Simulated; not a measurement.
## WO3 (P4/nmm): the dielectric response by several routes

Wanted: ε∞ of WO3 (P4/nmm) from perturbation theory, a sum over states and the RPA step of G0W0, with cost.

Calculated with an electronic-structure code; linear response on LDA, plane waves, PAW.

The database entry behind the starting cell lists a temperature of 1200 K, so it need not match the best structure at ambient conditions.

**1. The structure**

Symmetry: P4/nmm, No. 129, tetragonal system. Conventional cell: a = 5.303 Å, b = 5.303 Å, c = 3.935 Å, α = 90.00°, β = 90.00°, γ = 90.00°. W has 6 O at 1.73 to 2.21 Å nearest. Nearest to O lie 2 W at 1.89 Å. O has 2 W at 1.73 to 2.21 Å nearest. Farther neighbours and most contacts between anions are not listed.

The cell and positions come from the Crystallography Open Database and are kept as given unless a step says otherwise. Spin-orbit coupling is left out unless a step names it. The default PAW set here is soft_2. Its files were made with PBE.

**2. Response to a homogeneous field**

The response to a uniform field gives ε∞, a yardstick for the screening that GW builds on its mesh.

This step: dielectric response by perturbation theory, LDA, plane waves, PAW.

Input file input.yaml:

```yaml
crystal:
  lattice:
    - [5.3031, 0.0, 0.0]
    - [0.0, 5.3031, 0.0]
    - [0.0, 0.0, 3.9348]
  atoms:
    - { symbol: W, position: [0.5, 0.0, 0.9336] }
    - { symbol: W, position: [0.0, 0.5, 0.0664] }
    - { symbol: O, position: [0.25, 0.75, 0.0] }
    - { symbol: O, position: [0.75, 0.75, 0.0] }
    - { symbol: O, position: [0.75, 0.25, 0.0] }
    - { symbol: O, position: [0.25, 0.25, 0.0] }
    - { symbol: O, position: [0.5, 0.0, 0.494] }
    - { symbol: O, position: [0.0, 0.5, 0.506] }
kpoints:
  mp_grid: { grid: [4, 4, 6] }
hamiltonian:
  xc: lda
scf:
  occupations: { method: fixed }
dielectric: {}
```

Launch:

```sh
$ dft run input.yaml --threads 3 --pin off --max-ram 64512MiB --backend cuda --events-out ev --progress --plain --runs-dir out --devices 1 --max-vram 24GiB  # rebuilt from the run's record
```

Numbers of over 12 decimals in the logs are rounded to 6 here.

Log:

```text
GPUs: using 1 of 1 available (devices: 1).
Engine: dft, x86_64-unknown-linux-gnu
Pseudopotentials: kind: paw
Pseudopotential: W, paw, valence charge 14, recommended cutoff 420 eV (normal), W.paw
Pseudopotential: O, paw, valence charge 6, recommended cutoff 420 eV (normal), O.paw
Functional definition: SPW92
  exchange = slater_x
  correlation = pw_c
device memory: the entry about to start is reckoned to put 2.5 GiB on a device that reports 45.5 GiB free (of which the cap on the GPU budget leaves the run 24.0 GiB)
GPU FFT provider: cuFFT
GPU libraries: cuBLAS 13.8.1, cuFFT 12.4.0, cuSOLVER 12.3.2
Crystal: 8 atoms, lattice volume = 110.658 Å³
Basis set: ecut = 420 eV, 2141 PW (Γ), exchange–correlation on 72×72×54 points (8 copies of the dense FFT grid, shifted against one another)
Bands: 40, of which v1, the nominal top of the filled ones, is band 32 counted from 1 (31 counted from 0)
Symmetry: 16 space group operations
k-points: 42 of 96 (irreducible under 2 space group operations, time reversal used)
Non-local potential: W, projectors of the file, l = 0: 3, l = 1: 2, l = 2: 2, l = 3: 1
Non-local potential: O, projectors of the file, l = 0: 2, l = 1: 2, l = 2: 1
PAW form: soft (Blöchl's): semilocal exchange-correlation on the pseudo side does not see the compensation charge
PAW frozen core: W, regenerated for the run's functional, and the local potential with it (the file was generated under x = pbe(κ = 0.804, μ = 0.219515), c = pbe(β = 0.066725))
PAW frozen core: O, regenerated for the run's functional, and the local potential with it (the file was generated under x = pbe(κ = 0.804, μ = 0.219515), c = pbe(β = 0.066725))
PAW one-centre angular grid: W, 590 points (default); XC on 64 Gauss nodes
PAW one-centre angular grid: O, 110 points (default); XC on 64 Gauss nodes
Initial density: superposition of atomic densities (neutral atoms: chi_scale 0, normalization atom), corrected by the library's trained network
Initial wavefunctions: pseudopotential atomic-orbital guess
GPU buffer pool allocated for 34992 grid points (all kernels)
GPU transforms: local potential and band sums: pruned to the plane-wave sphere, on 36×36×27
Functional: x = slater, c = lda
SCF iter   1: F=—  HF=-23593.504394 eV  |F-HF|=—  |Δ(HF+E_count)|=         —  Δρ=1.93e-2  dr2=4.01e-1  ethr=1.77e-3  ⟨swp⟩=5.0  Hψ=6050  notcnv=0  defer=235
preconditioner: auto → Resta (q_TF=auto, 2.490 Å⁻¹)  ε∞=5.7  [insulator: Δε(μ)=0.213 eV  Ē_g=11.303 eV  n_scr=30 (ndim 8)  ℏωp=24.5 eV  f_vac=0.199  ε∞_Penn≈5.7]
SCF iter   2: F=—  HF=-23593.428838 eV  |F-HF|=—  |Δ(HF+E_count)|=   7.56e-2  Δρ=7.37e-3  dr2=4.43e-2  ethr=6.26e-4  ⟨swp⟩=2.0  Hψ=2855  notcnv=0  defer=232
SCF iter   3: F=—  HF=-23593.419630 eV  |F-HF|=—  |Δ(HF+E_count)|=   9.21e-3  Δρ=2.31e-3  dr2=3.54e-3  ethr=6.92e-5  ⟨swp⟩=2.0  Hψ=2465  notcnv=0  defer=248
SCF iter   4: F=—  HF=-23593.418997 eV  |F-HF|=—  |Δ(HF+E_count)|=   6.33e-4  Δρ=1.08e-3  dr2=1.21e-3  ethr=5.53e-6  ⟨swp⟩=2.7  Hψ=2921  notcnv=0  defer=248
SCF iter   5: F=—  HF=-23593.418889 eV  |F-HF|=—  |Δ(HF+E_count)|=   1.08e-4  Δρ=2.29e-4  dr2=7.18e-5  ethr=1.89e-6  ⟨swp⟩=2.0  Hψ=2400  notcnv=0  defer=208
SCF iter   6: F=—  HF=-23593.418564 eV  |F-HF|=—  |Δ(HF+E_count)|=   3.24e-4  Δρ=1.25e-4  dr2=2.11e-5  ethr=1.12e-7  ⟨swp⟩=2.0  Hψ=2575  notcnv=0  defer=65
SCF iter   7: F=—  HF=-23593.418566 eV  |F-HF|=—  |Δ(HF+E_count)|=   1.97e-6  Δρ=3.35e-5  dr2=1.58e-6  ethr=3.30e-8  ⟨swp⟩=2.1  Hψ=1889  notcnv=0  defer=65
SCF iter   8: F=—  HF=-23593.418948 eV  |F-HF|=—  |Δ(HF+E_count)|=   3.82e-4  Δρ=5.51e-6  dr2=3.15e-8  ethr=2.47e-9  ⟨swp⟩=2.1  Hψ=2229  notcnv=0  defer=65
SCF iter   9: F=—  HF=-23593.418948 eV  |F-HF|=—  |Δ(HF+E_count)|=   6.80e-8  Δρ=1.37e-6  dr2=2.13e-9  ethr=4.93e-11  ⟨swp⟩=2.0  Hψ=2438  notcnv=0  defer=65
SCF iter  10: F=-23593.418948 eV  HF=-23593.418948 eV  |F-HF|=2.55e-11  |Δ(HF+E_count)|=   2.65e-9  Δρ=1.55e-7  dr2=2.87e-11  ethr=1.00e-12  ⟨swp⟩=9.1  Hψ=6835  notcnv=0
SCF 1 converged in 10 iterations: F = -23593.418948 eV  dr2 = 2.87e-11
  greatest PAW one-centre occupation: 1.000 electrons in one spin orbital (limit 2), on the W atom at site 1 (counted from 0), in its partial waves of l = 0
the response reads at least the filled bands of the reference SCF and the lowest empty band at each k-point, and that SCF's band table does not vouch for those bands. The notice of the band table in this run's record says why
device memory: the entry about to start is reckoned to put 0.1 GiB (of the 0.2 GiB reckoned in all, the device holds 0.1 GiB already) on a device that reports 45.4 GiB free (of which the cap on the GPU budget leaves the run 23.9 GiB)
device memory: the entry about to start is reckoned to put 1.6 GiB (of the 1.7 GiB reckoned in all, the device holds 0.1 GiB already) on a device that reports 45.4 GiB free (of which the cap on the GPU budget leaves the run 23.9 GiB)
DFPT response loops at Γ: preconditioner auto → none (the input reference at scf.mixing.eps_inf says where Resta's filter doesn't serve); β = 0.50; Broyden in place of MSR1
── the response to a field inside a basis, on 10×10×12 k-points: an SCF that follows is theirs, and a resumed run solves both again ──
device memory: the entry about to start is reckoned to put 0.4 GiB on a device that reports 45.3 GiB free (of which the cap on the GPU budget leaves the run 23.9 GiB)
GPU FFT provider: cuFFT
GPU libraries: cuBLAS 13.8.1, cuFFT 12.4.0, cuSOLVER 12.3.2
Bands: 33, of which v1, the nominal top of the filled ones, is band 32 counted from 1 (31 counted from 0)
k-points: 90 of 1200
Initial density: handed on by an earlier stage of this run
Initial wavefunctions: pseudopotential atomic-orbital guess (no wavefunctions were taken with the density)
GPU buffer pool allocated for 34992 grid points (all kernels)
GPU transforms: band sums: pruned to the plane-wave sphere, on 36×36×27
Eigensolver: Dense (90 Hₖ)
SCF iter   1: F=—  HF=-23593.383782 eV  |F-HF|=—  |Δ(HF+E_count)|=         —  Δρ=5.81e-4  dr2=2.02e-4  ethr=1.00e-1
preconditioner: auto → Resta (q_TF=auto, 2.490 Å⁻¹)  ε∞=8.1  [insulator: Δε(μ)=0.699 eV  Ē_g=9.160 eV  n_scr=30 (ndim 8)  ℏωp=24.5 eV  f_vac=0.192  ε∞_Penn≈8.1]
SCF iter   2: F=—  HF=-23593.383735 eV  |F-HF|=—  |Δ(HF+E_count)|=   4.69e-5  Δρ=2.98e-4  dr2=2.84e-5  ethr=3.15e-7
SCF iter   3: F=—  HF=-23593.383728 eV  |F-HF|=—  |Δ(HF+E_count)|=   6.70e-6  Δρ=1.14e-4  dr2=1.10e-5  ethr=4.43e-8
SCF iter   4: F=—  HF=-23593.383726 eV  |F-HF|=—  |Δ(HF+E_count)|=   2.03e-6  Δρ=1.94e-5  dr2=3.56e-7  ethr=1.72e-8
SCF iter   5: F=—  HF=-23593.383726 eV  |F-HF|=—  |Δ(HF+E_count)|=   2.40e-8  Δρ=1.34e-5  dr2=1.97e-7  ethr=5.56e-10
SCF iter   6: F=-23593.383726 eV  HF=-23593.383726 eV  |F-HF|=5.86e-10  |Δ(HF+E_count)|=   3.59e-8  Δρ=2.73e-6  dr2=1.27e-8  ethr=3.08e-10
SCF 1 converged in 6 iterations: F = -23593.383726 eV  dr2 = 1.27e-8
  greatest PAW one-centre occupation: 1.000 electrons in one spin orbital (limit 2), on the W atom at site 0 (counted from 0), in its partial waves of l = 0
device memory: the entry about to start is reckoned to put 0.1 GiB (of the 0.2 GiB reckoned in all, the device holds 0.2 GiB already) on a device that reports 48.6 GiB free (of which the cap on the GPU budget leaves the run 23.8 GiB)
device memory: the entry about to start is reckoned to put 2.5 GiB on a device that reports 48.7 GiB free (of which the cap on the GPU budget leaves the run 23.8 GiB)
DFPT response loops at Γ: mixed as the last ones told, above
WARN: field response: inside a basis, on 10×10×12 points, no mesh in reach settles it: take ε∞, Z* and everything formed from them with what they may err, as stated (eps_inf_uncertainty, zstar_uncertainty_e), and compare with field_mesh: kpoints on a denser kpoints.mp_grid
SCF converged after 10 iterations
Free energy (F): -23593.418948 eV
Harris-Foulkes:  -23593.418948 eV  (|F-HF|=2.55e-11)
Internal energy: -23593.418948 eV  (E = F + TS)
E sigma→0 (E₀):  -23593.418948 eV
Fermi energy:    5.829503 eV
--- Per-component energies (eV) ---
  E_band       = -721.021762
  E_kinetic    = 1935.367133
  E_local      = -5477.019867  (includes V_loc(G=0)·N_el)
  E_nonlocal   = 306.886066
  E_hartree    = 2009.560369
  E_xc         = -957.212949
  E_vxc        = -1026.768161  (∫ρ·V_xc dr)
  E_paw        = -17500.448462  (= ΣΔE_a)
  E_vpaw       = -478.622616  (= ΣTr[D̂ρ^β])
  E_aug_tail   = 0.015075  (compensation charges beyond the density's cutoff)
  E_ewald      = -3911.714148
  E_core_change = 1.147835  (= ΣΔE_core)
  E_smearing   = -0.000000  (= −TS)
  E_closure    = 0.000000  (closes the sum)
  Σ components = -23593.418948   (vs F -23593.418948, Δ=0.00e0)
--- Band table (eV; the first three rows and the last of 42) ---
  k-point 0: bands = [... 28 lower, 4.5824, 4.6656, 4.6656, 5.8220, 6.3465, 7.3678, 7.3678, 10.7608, ... 4 higher]
  k-point 1: bands = [... 28 lower, 4.5210, 4.6671, 4.6671, 5.8244, 6.3502, 8.0085, 8.0085, 10.9111, ... 4 higher]
  k-point 2: bands = [... 28 lower, 4.6551, 5.1634, 5.1634, 5.8275, 6.3567, 9.1538, 9.1538, 11.2313, ... 4 higher]
  k-point 41: bands = [... 28 lower, 3.9570, 3.9570, 5.4403, 5.4403, 9.7270, 9.7270, 9.8805, 9.8805, ... 4 higher]
--- Dielectric response (ions clamped): 3 representative field directions + reference, inside a basis on a mesh of 1200 k-points (Σ response iterations 18) ---
  ε∞ (high-frequency dielectric tensor):
        7.736981     0.000000     0.000000
        0.000000     7.736981     0.000000
        0.000000     0.000000     4.582507
  Born effective charges Z* (e; rows j = field, columns β = displacement):
    site 0:
        11.64393   -0.00000   -0.00000
        -0.00000   11.64393    0.00000
         0.00000    0.00000    6.73231
    site 1:
        11.64393   -0.00000   -0.00000
        -0.00000   11.64393    0.00000
         0.00000    0.00000    6.73231
    site 2:
        -5.21724   -3.40283    0.85165
        -3.40283   -5.21724    0.85165
         0.29622    0.29622   -0.95581
    site 3:
        -5.21724    3.40283   -0.85165
         3.40283   -5.21724    0.85165
        -0.29622    0.29622   -0.95581
    site 4:
        -5.21724   -3.40283   -0.85165
        -3.40283   -5.21724   -0.85165
        -0.29622   -0.29622   -0.95581
    site 5:
        -5.21724    3.40283    0.85165
         3.40283   -5.21724   -0.85165
         0.29622   -0.29622   -0.95581
    site 6:
        -1.20946   -0.00000   -0.00000
        -0.00000   -1.20946    0.00000
         0.00000    0.00000   -4.82069
    site 7:
        -1.20946   -0.00000   -0.00000
        -0.00000   -1.20946    0.00000
         0.00000    0.00000   -4.82069
  Z* charge neutrality: 7.283e-3 e pre-enforcement
  solved inside a basis spanned on kpoints, on 10×10×12 k-points, which do not settle them: ε∞ is read to err by 4.6e-2, Z* by 1.1e-1 e (field_mesh: kpoints solves on kpoints); Z* is corrected for what the basis lacks
```

The job ended after 65 s (1 × NVIDIA H100 80GB HBM3 (shared by 3 runs) with 3 threads of AMD EPYC 7R13 (Zen 3), shared host; peak memory 2.6 GiB; 2.1 min of CPU time).

This step gave:

```yaml
stated_error_of_eps_infinity: 0.046
```

One over ε∞ averages 0.16, under the quarter of exact exchange in PBE0, which by this rule of thumb may open the gap too far.

High-frequency dielectric tensor:

```
7.74 0.00 0.00
0.00 7.74 0.00
0.00 0.00 4.58
```

Born effective charge (e), principal values of the symmetric part by kind of site:

| atom | atoms with these values | low | middle | high | mean |
| --- | --- | --- | --- | --- | --- |
| W1 | 2 | 6.73 | 11.64 | 11.64 | 10.01 |
| O3 | 4 | -8.71 | -1.81 | -0.87 | -3.80 |
| O7 | 2 | -4.82 | -1.21 | -1.21 | -2.41 |

In full for W1:

```
11.64  0.00  0.00
 0.00 11.64  0.00
 0.00  0.00  6.73
```

**3. Independent-particle spectrum**

The independent-particle spectrum shows where the oscillator strength lies, before excitons and local fields.

This step: independent-particle optics on LDA, plane waves, PAW.

Changes to input.yaml since step 2:

```diff
@@ -20,2 +20,4 @@
   occupations: { method: fixed }
-dielectric: {}
+  n_extra_bands: 75
+output:
+  optics: { e_range: [0, 25], de: 0.1, sigma: 0.2 }
```

Log:

```text
[...]
GPUs: using 1 of 1 available (devices: 1).
[...]
GPU FFT provider: cuFFT
GPU libraries: cuBLAS 13.8.1, cuFFT 12.4.0, cuSOLVER 12.3.2
Crystal: 8 atoms, lattice volume = 110.658 Å³
Basis set: ecut = 420 eV, 2141 PW (Γ)
Bands: 107, of which v1, the nominal top of the filled ones, is band 32 counted from 1 (31 counted from 0)
Symmetry: 16 space group operations
[...]
k-points: 24 of 96
[...]
GPU buffer pool allocated for 34992 grid points (all kernels)
[...]
SCF iter   1: F=—  HF=-23593.504412 eV  |F-HF|=—  |Δ(HF+E_count)|=         —  Δρ=1.92e-2  dr2=3.98e-1  ethr=1.77e-3  ⟨swp⟩=4.0  Hψ=9008  notcnv=0  defer=1699
[...]
SCF iter  10: F=-23593.418941 eV  HF=-23593.418941 eV  |F-HF|=7.28e-12  |Δ(HF+E_count)|=  7.64e-11  Δρ=7.71e-8  dr2=6.29e-12  ethr=1.00e-12  ⟨swp⟩=13.2  Hψ=20377  notcnv=0
SCF 1 converged in 10 iterations: F = -23593.418941 eV  dr2 = 6.29e-12
[...]
Optics k sum: 0 of 24 k-points
Optics k sum: 2 of 24 k-points
[...]
Optics k sum: 24 of 24 k-points
[...]
SCF converged after 10 iterations
Free energy (F): -23593.418941 eV
[...]
Internal energy: -23593.418941 eV  (E = F + TS)
E sigma→0 (E₀):  -23593.418941 eV
Fermi energy:    5.829504 eV
[...]
--- Band table (eV; the first three rows and the last of 24) ---
  k-point 0: bands = [... 28 lower, 4.5824, 4.6656, 4.6656, 5.8220, 6.3465, 7.3678, 7.3678, 10.7608, ... 71 higher]
  k-point 1: bands = [... 28 lower, 4.5210, 4.6671, 4.6671, 5.8244, 6.3502, 8.0085, 8.0085, 10.9111, ... 71 higher]
  k-point 2: bands = [... 28 lower, 4.6551, 5.1634, 5.1634, 5.8275, 6.3567, 9.1538, 9.1538, 11.2313, ... 71 higher]
  k-point 23: bands = [... 28 lower, 3.9570, 3.9570, 5.4403, 5.4403, 9.7270, 9.7270, 9.8805, 9.8805, ... 71 higher]
```

Elapsed: 87 s, on 1 × NVIDIA H100 80GB HBM3 (shared by 3 runs) with 3 threads; peak memory 1.8 GiB; 3.9 min of CPU time.

This step gave:

* ε∞ without local fields (xx, yy, zz): 7.986, 7.986, 5.819
* electrons in the f-sum (xx, yy, zz): 48.85, 48.85, 49.13
* bands in the explicit sum (the static value is completed to all bands): 107

The sum gives ε∞ = 7.99 and 5.82 without local fields.

(Continued in part 2 of 2.)

[Paths, hosts, dates, memory and timing lines, banners, echoed tables and standing remarks are left out of the program output.]

[Logs are printed without paths, hosts, clocks, repeated set-up lines and the standing remarks that a program may print on its own settings, such as how far it seeks lower states.]

[Runs of the session that timed out or met a known fault of the program may be left out.]

[Cells called generated may have been cut or substituted from an entry of the Crystallography Open Database or the Materials Project.]

[Hosts, paths, dates, database ids (printed as entryN), source tags and the programs' standing remarks are cut or masked in the printed files.]
